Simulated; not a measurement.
**Optical response of a layer of MoSeS (model structure)**

A sheet has no bulk dielectric constant, so the results for MoSeS (model structure) are given per area. The cell was made here by substitution or stacking, whether or not such a phase is known. The cell given below was relaxed beforehand with the program.

Method: DFT, PBE, plane-wave PAW, default files, scalar-relativistic, independent-particle optical response without local fields.

## 1. Starting point

The cell holds 3 atoms: 1 Mo, 1 Se and 1 S. Its edges and angles: a = 3.225 Å, b = 3.225 Å, c = 30.142 Å, α = 90.0°, β = 90.0°, γ = 60.0°. The S of the upper face replaced by Se in a single layer of MoS2. Vacuum lies along c.

## 2. Ground state and bands

First the ground state: is it a metal or has it a gap?

This step: DFT, PBE, plane-wave PAW, default files, scalar-relativistic, ground state.

Contents of input.yaml:

```yaml
crystal:
  lattice:
    - [3.2246178788, 2.8e-09, 0.0]
    - [1.6123089369, 2.7926010019, 0.0]
    - [0.0, 0.0, 30.1417896375]
  atoms:
    - { symbol: Mo, position: [0.3333333333, 0.3333333333, 0.3134917192] }
    - { symbol: Se, position: [0.6666666667, 0.6666666667, 0.372587518] }
    - { symbol: S, position: [0.0, 0.0, 0.2623132717] }
  periodic: [true, true, false]
kpoints:
  mp_grid: { grid: [9, 9, 1] }
  band_path:
    path:
      - [0.0, 0.0, 0.0]
      - [0.0, -0.5, 0.0]
      - [0.33333333, -0.33333333, 0.0]
      - [0.0, 0.0, 0.0]
    npoints: 20
scf:
  occupations: { method: fermi_dirac, width: 0.05 }
  n_extra_bands: 7
hamiltonian:
  xc: pbe
  pseudopotentials: { kind: paw }
output:
  forces: true
  stress: true
  populations: true
  write_bands: true
```

Started as:

```console
dft run input.yaml --threads 4 --pin off --max-ram 8192MiB --backend cpu --events-out ev --progress --plain --runs-dir out
```

Numbers of over 12 decimals in the logs are rounded to 6 here.

The program printed:

```text
scf.n_extra_bands = 7 over 18 filled bands (N_el = 36.0): the run solves 25 bands
Engine: dft, aarch64-unknown-linux-gnu
Pseudopotentials: kind: paw
Pseudopotential: Mo, paw, valence charge 14, recommended cutoff 420 eV (normal), Mo.paw
Pseudopotential: Se, paw, valence charge 16, recommended cutoff 420 eV (normal), Se.paw
Pseudopotential: S, paw, valence charge 6, recommended cutoff 420 eV (normal), S.paw
Functional definition: PBE
  parameter kappa = 0.804
  parameter beta = 0.066725
  exchange = pbe_x(kappa = kappa, mu = beta*pi^2/3)
  correlation = pbe_c(beta = beta)
Crystal: 3 atoms, lattice volume = 271.429 Å³
Basis set: ecut = 420 eV, 5369 PW (Γ), exchange–correlation on 48×48×432 points (8 copies of the dense FFT grid, shifted against one another)
Bands: 25, of which v1, the nominal top of the filled ones, is band 18 counted from 1 (17 counted from 0)
Symmetry: 6 space group operations
Space group: P3m1 (ITA 156), of the structure as read, at distance tolerance 6.5e-5 Å
k-points: 12 of 81 (time reversal used)
Non-local potential: Mo, projectors of the file, l = 0: 3, l = 1: 2, l = 2: 2, l = 3: 1
Non-local potential: Se, projectors of the file, l = 0: 2, l = 1: 2, l = 2: 3, l = 3: 1
Non-local potential: S, projectors of the file, l = 0: 2, l = 1: 2, l = 2: 2
PAW form: soft (Blöchl's): semilocal exchange-correlation on the pseudo side does not see the compensation charge
PAW one-centre angular grid: Mo, 590 points (default); XC on 64 Gauss nodes
PAW one-centre angular grid: Se, 590 points (default); XC on 64 Gauss nodes
PAW one-centre angular grid: S, 110 points (default); XC on 64 Gauss nodes
Initial density: superposition of atomic densities (neutral atoms: chi_scale 0, normalization atom), corrected by the library's trained network
Initial wavefunctions: pseudopotential atomic-orbital guess
Functional: x = pbe(κ = 0.804, μ = 0.219515), c = pbe(β = 0.066725)
SCF iter   1: F=—  HF=-11328.773079 eV  |F-HF|=—  |Δ(HF+E_count)|=         —  Δρ=2.36e-3  dr2=1.26e-1  ethr=1.77e-3  ⟨swp⟩=14.0  Hψ=2512  notcnv=0  defer=5
preconditioner: auto → LDOS  [insulator: Δε(μ)=0.385 eV  Ē_g=9.450 eV  σ=0.050 eV  W_gap=0.74  n_scr=18 (ndim 8)  ℏωp=9.6 eV  f_vac=0.763  D(μ)=0.80/eV (n_scr^D=6)  ε∞_Penn≈2.0  β→1.0]
SCF iter   2: F=—  HF=-11328.772618 eV  |F-HF|=—  |Δ(HF+E_count)|=   4.60e-4  Δρ=1.66e-3  dr2=8.27e-2  ethr=3.49e-4  ⟨swp⟩=4.2  Hψ=651  notcnv=0  defer=13
SCF iter   3: F=—  HF=-11328.765911 eV  |F-HF|=—  |Δ(HF+E_count)|=   6.71e-3  Δρ=2.24e-4  dr2=4.57e-4  ethr=2.30e-4  ⟨swp⟩=3.5  Hψ=420  notcnv=0  defer=13
SCF iter   4: F=—  HF=-11328.766163 eV  |F-HF|=—  |Δ(HF+E_count)|=   2.52e-4  Δρ=1.16e-4  dr2=1.10e-4  ethr=1.27e-6  ⟨swp⟩=4.0  Hψ=719  notcnv=0  defer=13
SCF iter   5: F=—  HF=-11328.766148 eV  |F-HF|=—  |Δ(HF+E_count)|=   1.47e-5  Δρ=4.20e-5  dr2=5.00e-6  ethr=3.07e-7  ⟨swp⟩=3.2  Hψ=527  notcnv=0  defer=13
SCF iter   6: F=—  HF=-11328.766114 eV  |F-HF|=—  |Δ(HF+E_count)|=   3.44e-5  Δρ=1.39e-5  dr2=1.90e-6  ethr=1.39e-8  ⟨swp⟩=3.6  Hψ=626  notcnv=0  defer=13
SCF iter   7: F=-11328.766114 eV  HF=-11328.766114 eV  |F-HF|=5.54e-8  |Δ(HF+E_count)|=   6.14e-8  Δρ=2.84e-6  dr2=2.45e-8  ethr=2.78e-10  ⟨swp⟩=18.8  Hψ=2252  notcnv=0
SCF 1 converged in 7 iterations: F = -11328.766114 eV  dr2 = 2.45e-8
  greatest PAW one-centre occupation: 1.000 electrons in one spin orbital (limit 2), on the Se atom at site 1 (counted from 0), in its partial waves of l = 2
NSCF: frozen V_eff on 61 k-points
SCF converged after 7 iterations
Free energy (F): -11328.766114 eV
Harris-Foulkes:  -11328.766114 eV  (|F-HF|=5.54e-8)
Internal energy: -11328.759140 eV  (E = F + TS)
E sigma→0 (E₀):  -11328.762627 eV
Entropy (-TS):   -0.006974 eV (-2.325 meV/atom)
Fermi energy:    -4.801425 eV
--- Per-component energies (eV) ---
  E_band       = -1097.729636
  E_kinetic    = 665.923349
  E_local      = -81686.402267  (includes V_loc(G=0)·N_el)
  E_nonlocal   = -423.951498
  E_hartree    = 40345.702210
  E_xc         = -384.615734
  E_vxc        = -414.395698  (∫ρ·V_xc dr)
  E_paw        = -5713.051221  (= ΣΔE_a)
  E_vpaw       = 69.677874  (= ΣTr[D̂ρ^β])
  E_aug_tail   = -0.000549  (compensation charges beyond the density's cutoff)
  E_ewald      = 35867.636570
  E_smearing   = -0.006974  (= −TS)
  E_closure    = 0.000000  (closes the sum)
  Σ components = -11328.766114   (vs F -11328.766114, Δ=0.00e0)
--- Forces (eV/Å), atoms counted from 1 ---
  atom   1  Mo    -0.00000000    -0.00000000     0.01686842
  atom   2  Se     0.00000000    -0.00000000    -0.00754068
  atom   3  S     -0.00000000     0.00000000    -0.00938788
  max |Σ_I F_I| component: 6.01e-5 eV/Å
--- 2D stress c σ (N/m, compression-positive) ---
       -0.035616       0.000000       0.000000
        0.000000      -0.035616       0.000000
        0.000000       0.000000       0.000000
  P = ½ c Tr σ = -0.0356 N/m
--- Band table (eV; the first three rows and the last of 12) ---
  k-point 0: bands = [... 14 lower, -7.9869, -5.8007, -5.6337, -5.6337, -4.5272, -4.5272, -1.5929, -1.5929, ... 3 higher]
  k-point 1: bands = [... 14 lower, -7.4622, -6.5167, -6.0391, -5.7800, -4.5285, -4.1847, -2.2602, -1.7050, ... 3 higher]
  k-point 2: bands = [... 14 lower, -8.1668, -7.1890, -6.3963, -6.0648, -4.4862, -3.9326, -2.5618, -1.7619, ... 3 higher]
  k-point 11: bands = [... 14 lower, -8.6160, -8.5956, -8.5752, -4.6003, -4.3818, -3.9741, -1.7622, -1.7614, ... 3 higher]
  the weakly bound empty levels are not read free of the cell's end (no_gap_told)
--- Löwdin populations: 3 sites ---
  site symbol       q [e]
     0     Mo     13.6847
     1     Se     16.0580
     2      S      6.0751
  spilling = 0.005061 (of n_electrons = 36.000000)
```

Elapsed: 17 s, on 4 threads of Arm Neoverse N1, shared host; peak memory 0.64 GiB.

Reading the cycles: dr2 is the Hartree energy of the density residual (eV), the measure of convergence; HF is the Harris–Foulkes estimate of the energy, which meets the free energy F at convergence.

Numbers from this step:

| Property | Result |
| --- | --- |
| free energy | -11328.7661 eV |
| Fermi energy | -4.801 eV |
| electrons | 36 |
| symmetry operations | 6 |
| gap on the path | 0 eV |

There are states at the Fermi level within the smearing, so the occupations stay smeared and the carriers get a Drude term. The cell is left with forces up to 0.02 eV/Å after its relaxation.

Electronic bands along the path, in eV, zero at the Fermi level; # counts the bands kept:

```
  point     #4     #5     #6     #7    #8    #9   #10   #11
      Γ  -3.19  -1.00  -0.83  -0.83  0.27  0.27  3.21  3.21
halfway  -3.39  -2.48  -1.60  -1.40  0.38  0.88  2.36  3.06
      M  -3.77  -2.91  -2.02  -1.30  1.07  1.58  3.21  3.73
halfway  -4.06  -3.50  -2.93  -0.68  0.92  1.36  2.44  3.71
      K  -3.81  -3.79  -3.77   0.20  0.42  0.83  3.04  3.04
halfway  -3.54  -2.93  -2.13  -0.80  0.07  1.09  2.17  3.07
      Γ  -3.19  -1.00  -0.83  -0.83  0.27  0.27  3.21  3.21
```

## 3. Spectrum

The spectrum is a sum over vertical transitions between filled and empty bands at the fixed density, so many empty bands are needed.

This step: DFT, PBE, plane-wave PAW, default files, scalar-relativistic, independent-particle optical response without local fields.

input.yaml, the sections that differ from step 2:

```yaml
kpoints:
  mp_grid: { grid: [12, 12, 1] }
scf:
  occupations: { method: fermi_dirac, width: 0.1 }
output:
  optics:
    e_range: [0, 12]
    de: 0.05
    sigma: 0.1
    drude_damping: 0.03
    nscf_kmesh: { grid: [22, 22, 1] }
    bands: { spectra_wanted_up_to: 12 }
# crystal, hamiltonian: as in step 2
```

The program printed:

```text
[...]
Crystal: 3 atoms, lattice volume = 271.429 Å³
Basis set: ecut = 420 eV, 5369 PW (Γ)
Bands: 22, of which v1, the nominal top of the filled ones, is band 18 counted from 1 (17 counted from 0)
Symmetry: 6 space group operations
[...]
k-points: 19 of 144 (time reversal used)
[...]
SCF iter   1: F=—  HF=-11328.781184 eV  |F-HF|=—  |Δ(HF+E_count)|=         —  Δρ=2.37e-3  dr2=1.33e-1  ethr=1.77e-3  ⟨swp⟩=12.2  Hψ=3236  notcnv=0
[...]
SCF iter  10: F=-11328.773338 eV  HF=-11328.773338 eV  |F-HF|=4.73e-11  |Δ(HF+E_count)|=  9.53e-10  Δρ=2.60e-8  dr2=2.38e-12  ethr=1.00e-12  ⟨swp⟩=6.6  Hψ=1515  notcnv=0
SCF 1 converged in 10 iterations: F = -11328.773338 eV  dr2 = 2.38e-12
[...]
NSCF: frozen V_eff on 52 k-points
WARN: output.optics: on 10 of the rows wanted, those up to 12.000 eV, the energy-loss function is not bounded in the bands left out, and is left empty along some axis. In full: what the bands over the 67 summed would add to eps1, eps2 and the energy-loss function is held between a lower and an upper bound (6 Lanczos steps). eps1, eps2 and their loss function (loss_summed_bands) are given on every row as the summed ba [...]
SCF converged after 10 iterations
Free energy (F): -11328.773338 eV
[...]
Internal energy: -11328.732518 eV  (E = F + TS)
E sigma→0 (E₀):  -11328.752928 eV
Entropy (-TS):   -0.040820 eV (-13.607 meV/atom)
Fermi energy:    -4.856239 eV
[...]
--- Band table (eV; the first three rows and the last of 19) ---
  k-point 0: bands = [... 14 lower, -7.9875, -5.8044, -5.6370, -5.6370, -4.5260, -4.5260, -1.5929, -1.5929]
  k-point 1: bands = [... 14 lower, -7.5770, -6.1853, -5.9030, -5.7660, -4.5324, -4.2954, -2.0339, -1.6653]
  k-point 2: bands = [... 14 lower, -7.6026, -7.0760, -6.2780, -5.8651, -4.5226, -4.0132, -2.5796, -1.7625]
  k-point 18: bands = [... 14 lower, -8.6160, -8.5958, -8.5783, -4.6016, -4.3838, -3.9785, -1.7643, -1.7636]
  the weakly bound empty levels are not read free of the cell's end (no_gap_told)
```

It took 3.2 min on 4 threads; peak memory 1.6 GiB.

Numbers from this step:

* strongest absorbance peak: 5.347 eV
* peak absorbance: 18.23 %
* bands summed: 67
* spectra valid up to: 20.29 eV
* program's estimate of the k-sum error in Im epsilon: 0.06 %
* electrons in the f-sum: 20.95

The absorbance of the free sheet, E ∥ x or y has structure finer than the step of the table below, so its rows give means over 0.25 eV, whole bins alone (the curve runs from 0.3 to 12 eV). Peaks (eV: height): 1.500: 15.3, 3.950: 11.4, 4.400: 17.5, 5.350: 18.2, 7.000: 13.8, 9.050: 17.1, 10.800: 16.4.

Absorbance of the free sheet, E ∥ x or y against photon energy; means over each step:

```
photon energy (eV)  absorbance of the free sheet, E ∥ x or y (%)
              0.50                                          6.36
              0.75                                          6.36
              1.00                                          8.33
              1.25                                          13.9
              1.50                                          14.7
              1.75                                          11.4
              2.00                                          10.9
              2.25                                          10.1
              2.50                                          7.07
              2.75                                          6.52
              3.00                                          7.12
              3.25                                          8.83
              3.50                                          8.29
              3.75                                          9.51
              4.00                                          10.8
              4.25                                          12.7
              4.50                                          16.3
              4.75                                          12.1
              5.00                                          12.9
              5.25                                          16.2
              5.50                                          15.6
              5.75                                          13.1
              6.00                                          11.1
              6.25                                          9.00
              6.50                                          9.07
              6.75                                          8.70
              7.00                                          11.6
              7.25                                          7.97
              7.50                                          5.92
              7.75                                          8.46
              8.00                                          6.26
              8.25                                          5.84
              8.50                                          6.47
              8.75                                          11.4
              9.00                                          15.4
              9.25                                          11.9
              9.50                                          10.7
              9.75                                          11.7
             10.00                                          12.8
             10.25                                          15.0
             10.50                                          14.5
             10.75                                          16.1
             11.00                                          15.4
             11.25                                          13.3
             11.50                                          12.4
             11.75                                          12.4
```

The Im polarisability per area, E ∥ x or y by photon energy; read off at these points:

```
photon energy (eV)  Im polarisability per area, E ∥ x or y (Å)
             0.500                                        20.9
             0.750                                        14.0
             1.000                                        13.4
             1.250                                        21.7
             1.500                                        19.1
             1.750                                        11.2
             2.000                                        9.56
             2.250                                        7.67
             2.500                                        4.44
             2.750                                        4.01
             3.000                                        3.98
             3.250                                        4.79
             3.500                                        3.84
             3.750                                        4.47
             4.000                                        5.00
             4.250                                        5.10
             4.400                                        7.65
             4.500                                        7.04
             4.750                                        4.39
             5.000                                        4.80
             5.250                                        5.86
             5.350                                        6.63
             5.500                                        5.11
             5.750                                        4.17
             6.000                                        3.36
             6.250                                        2.44
             6.500                                        2.30
             6.750                                        2.05
             7.000                                        3.63
             7.250                                        1.89
             7.500                                        1.21
             7.750                                        2.14
             8.000                                        1.29
             8.250                                        1.20
             8.500                                        1.18
             8.750                                        2.43
             9.000                                        3.41
             9.050                                        3.63
             9.250                                        2.14
             9.500                                        1.93
             9.750                                        2.20
            10.000                                        2.32
            10.250                                        2.80
            10.500                                        2.49
            10.750                                        2.87
            11.000                                        2.61
            11.250                                        2.11
            11.500                                        1.94
            11.750                                        1.93
            12.000                                        1.58
```

The Re polarisability per area, E ∥ x or y by photon energy:

```
photon energy (eV)  Re polarisability per area, E ∥ x or y (Å)
               0.5                                       -6.09
               1.0                                        8.73
               1.5                                       -1.33
               2.0                                       -2.09
               2.5                                       -2.99
               3.0                                       0.394
               3.5                                       0.485
               4.0                                       0.920
               4.5                                      -0.500
               5.0                                       0.480
               5.5                                       -2.09
               6.0                                       -2.23
               6.5                                       -1.05
               7.0                                       -1.06
               7.5                                      -0.967
               8.0                                      -0.796
               8.5                                       0.487
               9.0                                       0.343
               9.5                                      -0.413
              10.0                                      0.0122
              10.5                                      -0.595
              11.0                                       -1.30
              11.5                                       -1.37
              12.0                                       -1.52
```

## 4. Results

- gap on the path: 0 eV
- strongest absorbance peak: 5.35 eV
- peak absorbance: 18.2 %

At this level (PBE, independent particles) the MoSeS sheet is metallic or nearly so and absorbs 9.9 % of green light at normal incidence. In the base run the highest peak of the absorbance, the carriers’ rise at the lowest energies apart, is 18.2 % of normally incident light, at 5.35 eV (E ∥ x, up to 12 eV). The carriers' damping of 0.03 eV is typed, not computed; it shapes the response at the lowest energies. The run has no spin polarisation; magnetic order or correlation, untested here, could change the spectrum. In the base run the cell is 30.1 Å high, and the in-plane polarisability is (ε − 1) times that height over 4π; a run in another cell uses its own height. Bands touch or overlap by little at this level, so the carriers are few and their weight hangs on smearing, mesh and functional. The Fermi-Dirac width of 0.1 eV acts as an electron temperature of 1200 K in the carriers' term.

[Logs are printed without paths, hosts, clocks, repeated set-up lines and the standing remarks that a program may print on its own settings, such as how far it seeks lower states.]

[Hosts, paths, dates, database ids (printed as entryN), source tags and the programs' standing remarks are cut or masked in the printed files.]
